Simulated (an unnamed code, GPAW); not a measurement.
# TiO2 (model structure): what the settings do to the optical spectrum

Settings are changed, step by step, from a base run on TiO2 (model structure). The structure is a model built here, which may or may not match a known phase. The cell is first relaxed with the unnamed code.

Calculated with GPAW 26.7.0; DFT, PBE, plane-wave PAW (GPAW data sets), scalar-relativistic, RPA, optical limit.

**1. The structure**

The cell holds 3 atoms: 1 Ti and 2 O. Cell: a = 2.765 Å, b = 2.765 Å, c = 28.414 Å, α = 90.0°, β = 90.0°, γ = 120.0°. All S replaced by O in a single layer of TiS2. Vacuum lies along c. The height across the vacuum is the one that the program set for its solve, not the one typed.

**2. Relaxation**

The structure was built or cut out here, so it is relaxed before any spectrum is computed.

This step: DFT, PBE, plane-wave PAW, default files, scalar-relativistic, relaxation (unnamed code).

Contents of input.yaml:

```yaml
crystal:
  lattice:
    - [2.76464216, 0.0, 0.0]
    - [-1.38232108, 2.39425035, 0.0]
    - [0.0, 0.0, 18.8475]
  atoms:
    - { symbol: Ti, position: [0.0, 0.0, 0.5] }
    - { symbol: O, position: [0.33333333, 0.66666667, 0.43879176] }
    - { symbol: O, position: [0.66666667, 0.33333333, 0.56120824] }
  periodic: [true, true, false]
kpoints:
  mp_grid: { grid: [9, 9, 1] }
scf:
  occupations: { method: fermi_dirac, width: 0.05 }
hamiltonian:
  xc: pbe
output:
  forces: true
  stress: true
  write_density: true
  write_potential: true
  elf: true
  volumetric_format: npy
relax:
  f_tol: 0.02
  max_steps: 50
  cell: {}
```

The run is started by

```bash
$ dft run input.yaml --threads 1 --pin off --max-ram 4096MiB --backend cpu --events-out ev --progress --plain --runs-dir out
```

Numbers of over 12 decimals in the logs are rounded to 6 here.

The log of the run:

```text
[...]
F+E_penalty+E_count = -3638.31832613 eV   max|allowed force component| = 2.642e-3 eV/Å   (the final SCF, on the basis selected at the relaxed cell)
  cell:  # Å, volume = 219.8765 Å³
    - [2.989195, 0.0, 0]
    - [-1.494597, 2.588719, 0]
    - [0, 0, 28.414489]
  atoms:
    - { symbol: Ti, position: [0, 0, 0.331653] }
    - { symbol: O, position: [0.333333, 0.666667, 0.297690] }
    - { symbol: O, position: [0.666667, 0.333333, 0.365616] }
[key lines of the parts left out:]
SCF converged after 7 iterations
Free energy (F): -3638.318326 eV
Fermi energy:    -6.904794 eV
P = ½ c Tr σ = 0.0079 N/m
```

Elapsed: 21 s, on 1 thread of Arm Neoverse V2, shared host; peak memory 0.42 GiB.

With the open boundary the program solves in a cell lengthened to 28.4 Å along the normal; volumes below are of that cell.

Relaxation path:

| step | energy less that of the first step (eV) | largest force component (eV/Å) | volume (Å³) |
| --- | --- | --- | --- |
| 1 | 0.0000 | 2.0872 | 188.08 |
| 2 | -0.7157 | 0.3888 | 206.75 |
| 3 | -0.7822 | 0.0605 | 215.03 |
| 4 | -0.7834 | 0.0322 | 216.73 |
| 5 | -0.7834 | 0.0020 | 216.94 |
| 6* | -0.8411 | 0.0015 | 216.94 |
| 7 | -0.8437 | 0.0006 | 219.42 |
| 8 | -0.8435 | 0.0026 | 219.88 |
| 9* | -0.8456 | 0.0026 | 219.88 |

Relaxation steps marked * repeat the geometry before them on a plane-wave basis chosen anew for their cell, so energy and pressure can jump there.

Forces are held to the 12 operations that the run works with; a distortion that breaks them can't arise in this run.

| cell as run | before | after | change |
| --- | --- | --- | --- |
| a (Å) | 2.765 | 2.989 | +8.1 % |
| b (Å) | 2.765 | 2.989 | +8.1 % |

The atoms that moved most (Å, along periodic axes as changes of fractional coordinates times the final cell, across vacuum about the mean position):

| atom | dx | dy | dz | length |
| --- | --- | --- | --- | --- |
| O3 | 0.000 | 0.000 | -0.189 | 0.189 |
| O2 | 0.000 | 0.000 | 0.189 | 0.189 |

Final coordinates:

```
Ti O
1.0
     2.98919    0.00000    0.00000
    -1.49460    2.58872    0.00000
     0.00000    0.00000   28.41449
Ti O
1 2
Direct
  0.00000 0.00000 0.33165
  0.33333 0.66667 0.29769
  0.66667 0.33333 0.36562
```

The relaxation ends with a largest force component of 0.0026 eV/Å.

**3. Ground state**

First the ground state: is it a metal or has it a gap?

This step: DFT, PBE, plane-wave PAW (GPAW data sets), scalar-relativistic, ground state (GPAW 26.7.0).

The cell differs from the one that the last finished run ended in (c 28.414 → 18.848 Å).

Contents of gs.py:

```python
from ase import Atoms
from ase.dft.bandgap import bandgap
from gpaw import GPAW, PW, FermiDirac

atoms = Atoms(['Ti', 'O', 'O'],
              cell=[[2.98919477, 0.00000000, 0.00000000],
                    [-1.49459738, 2.58871861, 0.00000000],
                    [0.00000000, 0.00000000, 18.84750000]],
              scaled_positions=[[0.00000000, 0.00000000, 0.50000000],
                                [0.33333333, 0.66666667, 0.44879668],
                                [0.66666667, 0.33333333, 0.55120332]],
              pbc=[True, True, False])
atoms.calc = GPAW(mode=PW(500), xc='PBE', kpts={'size': (9, 9, 1), 'gamma': True},
                  occupations=FermiDirac(0.05), maxiter=150, txt='gs.txt')
print('energy (eV)', atoms.get_potential_energy())
print('Fermi level (eV)', atoms.calc.get_fermi_level())
print('valence electrons', atoms.calc.get_number_of_electrons())
print('gap (eV)', bandgap(atoms.calc, output=None)[0])
print('direct gap (eV)', bandgap(atoms.calc, direct=True, output=None)[0])
atoms.calc.write('gs.gpw')
```

The run is started by

```bash
$ OMP_NUM_THREADS=1 python gs.py
```

The log of the run:

```text
__  _  _
 | _ |_)|_||  |
 |__||  | ||/\| - 26.7.0

Versions:
  Python: 3.12.14
  ASE:    3.29.0
  Numpy:  2.5.5
  Scipy:  1.18.1
  Libxc:  7.0.0

Input parameters:
  mode=PW(ecut=500.0),
  kpts=MonkhorstPack(size=(9, 9, 1), gamma=True),
  maxiter=150,
  occupations=Occupations(name='fermi-dirac', width=0.05, fixmagmom=False),
  xc=XC(name='PBE')

Diagonalizing LCAO Hamiltonian
Converting LCAO to pw mode

           O

[...]
|         17 |         1.921 |     0.000 |
|         18 |         2.410 |     0.000 |

Gap: 2.764 eV
Transition (v -> c):
  (s=0, k=7, n=11, [0.22, 0.11, 0.00]) -> (s=0, k=0, n=12, [0.00, 0.00, 0.00])
Direct/indirect transitions are different
Direct gap: 2.908 eV
Transition at: (s=0, k=0, n=11, [0.00, 0.00, 0.00])
vacuum-level: 2.845  # V

--- standard output ---
energy (eV) -24.907841
Fermi level (eV) -4.381373
valence electrons 24.0
gap (eV) 2.763588
direct gap (eV) 2.907631
[key lines of the parts left out:]
Converged in 14 steps
Free energy:     -24.907841
dipole moment: (-4.814139, -8.338333, 0.000005)  # |e|*Ang
```

Read-outs, printed or worked out from the files:

```
energy                 : -24.91 eV
Fermi energy           : -4.381 eV
gap on the k-mesh      : 2.764 eV
direct gap on the mesh : 2.908 eV
electrons              : 24
```

There is a gap, 2.76 eV on this mesh (points off the mesh can give less), so no carriers' term is needed.

**4. Bands for the response**

The response needs many more empty bands than the density does.

This step: DFT, PBE, plane-wave PAW (GPAW data sets), scalar-relativistic, bands at fixed density (GPAW 26.7.0).

Contents of nscf.py:

```python
from ase.dft.bandgap import bandgap
from gpaw import GPAW, FermiDirac

calc = GPAW('gs.gpw').fixed_density(kpts={'size': (24, 24, 1), 'gamma': True}, nbands=48, convergence={'bands': 42},
                                    occupations=FermiDirac(0.001), txt='nscf.txt')
print('gap (eV)', bandgap(calc, output=None)[0])
print('direct gap (eV)', bandgap(calc, direct=True, output=None)[0])
print('top band over the Fermi level (eV)', min(calc.get_eigenvalues(kpt=k)[41] for k in range(len(calc.get_ibz_k_points()))) - calc.get_fermi_level())
calc.write('full.gpw', mode='all')
```

The run is started by

```bash
$ OMP_NUM_THREADS=1 python nscf.py
```

The log of the run:

```text
Diagonalizing LCAO Hamiltonian
Converting LCAO to pw mode
convergence criteria:
- Maximum integral of absolute [eigenst]ate change: 4e-08 eV^2 / valence electron
maximum number of iterations: 150

SCF iterations
|iter     |      energy | eigst |  dens |
|iter:   1||             | +3.37 |       |
|iter:   2||             | +1.96 |       |
|iter:   3||             | +0.98 |       |
[...]
|iter:  14||             | -6.35 |       |
|iter:  15||             | -6.87 |       |
|iter:  16||             | -7.44c|       |
SCF steps: 16
  __  _  _
 | _ |_)|_||  |
 |__||  | ||/\| - 26.7.0

Versions:
  Python: 3.12.14
  ASE:    3.29.0
  Numpy:  2.5.5
  Scipy:  1.18.1
  Libxc:  7.0.0

Input parameters:
  mode=PW(ecut=500.0),
  convergence={'bands': 42},
  gpts=array([16, 16, 98]),
  kpts=MonkhorstPack(size=(24, 24, 1), gamma=True),
  maxiter=150,
  nbands=48,
  occupations=Occupations(name='fermi-dirac', width=0.001, fixmagmom=False),
  parallel={},
  xc=XC(name='PBE')

--- standard output ---
gap (eV) 2.718141
direct gap (eV) 2.907631
top band over the Fermi level (eV) 19.960770
```

Numbers from this step:

* gap on the k-mesh: 2.718 eV

**5. Dielectric function, RPA**

Transitions between filled and empty bands, summed over the zone, give the optical response, so mesh, band count and broadening shape it.

The induced potential is part of this response.

This step: DFT, PBE, plane-wave PAW (GPAW data sets), scalar-relativistic, RPA, optical limit (GPAW 26.7.0).

Contents of df.py:

```python
from gpaw.response.df import DielectricFunction

df = DielectricFunction('full.gpw', frequencies={'type': 'nonlinear', 'domega0': 0.03, 'omega2': 8},
                        ecut=50,
                        eta=0.05,
                        nbands=42,
                        truncation='2D',
                        txt='df.txt')
for direction in ['x', 'z']:
    df.get_polarizability(xc='RPA', direction=direction, filename=f'df_{direction}.csv')
```

The run is started by

```bash
$ OMP_NUM_THREADS=1 python df.py
```

The log of the run:

```text
Using integrator: PointIntegrator
NonLinearFrequencyDescriptor(from 0.000 to 85.358 eV, 526 points)
Nonperiodic BCs:  [False False  True]
Using integrator: PointIntegrator
NonLinearFrequencyDescriptor(from 0.000 to 85.358 eV, 526 points)
Nonperiodic BCs:  [False False  True]

Calculating chi0 body with:
    Ground state adapter containing:
    Number of spins: 1
    Number of kpoints: 576
    Number of irreducible kpoints: 157
    Number of completely occupied states: 12
    Number of partially occupied states: 12

    Linear response parametrization:
    q_c: [0.0, 0.0, 0.0]
[...]
Calculating chi0 optical extensions with:
    Ground state adapter containing:
    Number of spins: 1
    Number of kpoints: 576
    Number of irreducible kpoints: 157
    Number of completely occupied states: 12
    Number of partially occupied states: 12

    Linear response parametrization:
    Number of frequency points: 526
    Planewave cutoff: 50.0
    Number of bands: 42
    Number of planewaves: 123
    Broadening (eta): 0.05
Integrating chi0 head and wings.

Symmetries of q_c:
    Direct symmetries (Uq -> q): 4
    Indirect symmetries (TUq -> q): 0
In total 4 allowed symmetries.

157 groups of equivalent kpoints. 72.743056% reduction.

Integral kind: spectral function wings
```

This step gave:

| Property | Result |
| --- | --- |
| static polarisability along x | 1.964 Å |

The absorbance of the free sheet, E ∥ x has structure finer than the step of the table below, so its rows give means over 1 eV, whole bins alone (the curve runs from 0 to 19.9 eV). Peaks (eV: height): 3.7: 6.00, 4.4: 10.6, 5.5: 8.86, 6.1: 13.4, 7.2: 15.6, 8.0: 13.1, 9.8: 7.09.

Sum at mesh points, not converged in k; values under the direct gap are tails of Lorentzian lines. Absorbance of the free sheet, E ∥ x against photon energy; means over each step:

photon energy (eV), absorbance of the free sheet, E ∥ x (%) and a bar:
```
        1        0.0 
        2        0.0 
        3        2.0 #####
        4        6.0 ##############
        5        7.0 ################
        6        9.5 ######################
        7       13.0 ##############################
        8        8.1 ###################
        9        4.2 ##########
       10        3.6 ########
       11        1.1 ##
       12        1.4 ###
       13        1.8 ####
       14        2.4 #####
       15        3.4 ########
       16        3.6 ########
       17        4.1 #########
       18        4.7 ###########
       19        4.7 ###########
```

**6. Fewer bands**

Transitions reach only as high as the empty bands summed, and the bands left out also lower the static response.

Changes to df.py since step 5:

```diff
@@ -5,6 +5,6 @@
                         eta=0.05,
-                        nbands=42,
+                        nbands=22,
                         truncation='2D',
                         txt='df.txt')
-for direction in ['x', 'z']:
+for direction in ['x']:
     df.get_polarizability(xc='RPA', direction=direction, filename=f'df_{direction}.csv')
```

The run is started by

```bash
$ OMP_NUM_THREADS=1 python df.py
```

The log of the run:

```text
Using integrator: PointIntegrator
NonLinearFrequencyDescriptor(from 0.000 to 71.584 eV, 508 points)
Nonperiodic BCs:  [False False  True]
Using integrator: PointIntegrator
NonLinearFrequencyDescriptor(from 0.000 to 71.584 eV, 508 points)
Nonperiodic BCs:  [False False  True]

Calculating chi0 body with:
    Ground state adapter containing:
    Number of spins: 1
    Number of kpoints: 576
    Number of irreducible kpoints: 157
    Number of completely occupied states: 12
    Number of partially occupied states: 12

    Linear response parametrization:
    q_c: [0.0, 0.0, 0.0]
[...]
Calculating chi0 optical extensions with:
    Ground state adapter containing:
    Number of spins: 1
    Number of kpoints: 576
    Number of irreducible kpoints: 157
    Number of completely occupied states: 12
    Number of partially occupied states: 12

    Linear response parametrization:
    Number of frequency points: 508
    Planewave cutoff: 50.0
    Number of bands: 22
    Number of planewaves: 123
    Broadening (eta): 0.05
Integrating chi0 head and wings.

Symmetries of q_c:
    Direct symmetries (Uq -> q): 4
    Indirect symmetries (TUq -> q): 0
In total 4 allowed symmetries.

157 groups of equivalent kpoints. 72.743056% reduction.

Integral kind: spectral function wings
```

This step gave:

| Item | Value |
| --- | --- |
| static polarisability along x | 1.848 Å |

The runs together. The absorbance of the free sheet by photon energy; read off at these points:

```
photon energy (eV)  base run (%)  fewer bands (%)
               0.0             0                0
               1.0       0.00545          0.00549
               2.0        0.0354           0.0358
               3.0          2.30             2.32
               4.0          3.52             3.57
               4.4          10.4             10.5
               5.0          7.45             7.51
               5.5          8.69             8.70
               6.0          11.7             11.8
               7.0          14.8                -
               7.2          15.3                -
               8.0          13.1                -
               9.0          3.78                -
              10.0          3.33                -
              11.0          1.11                -
              12.0          1.40                -
              13.0          1.88                -
              14.0          2.95                -
              15.0          3.75                -
              16.0          3.58                -
              17.0          4.29                -
              18.0          4.64                -
              19.0          4.61                -
```

The static polarisability goes from 1.96 to 1.85 Å.

[end of part 1 of 2]

[Machine, clock and banner lines and Python warnings are left out of the logs.]

[Logs are printed without paths, hosts, clocks, repeated set-up lines and the standing remarks that a program may print on its own settings, such as how far it seeks lower states.]

[Hosts, paths, dates, database ids (printed as entryN), source tags and the programs' standing remarks are cut or masked in the printed files.]
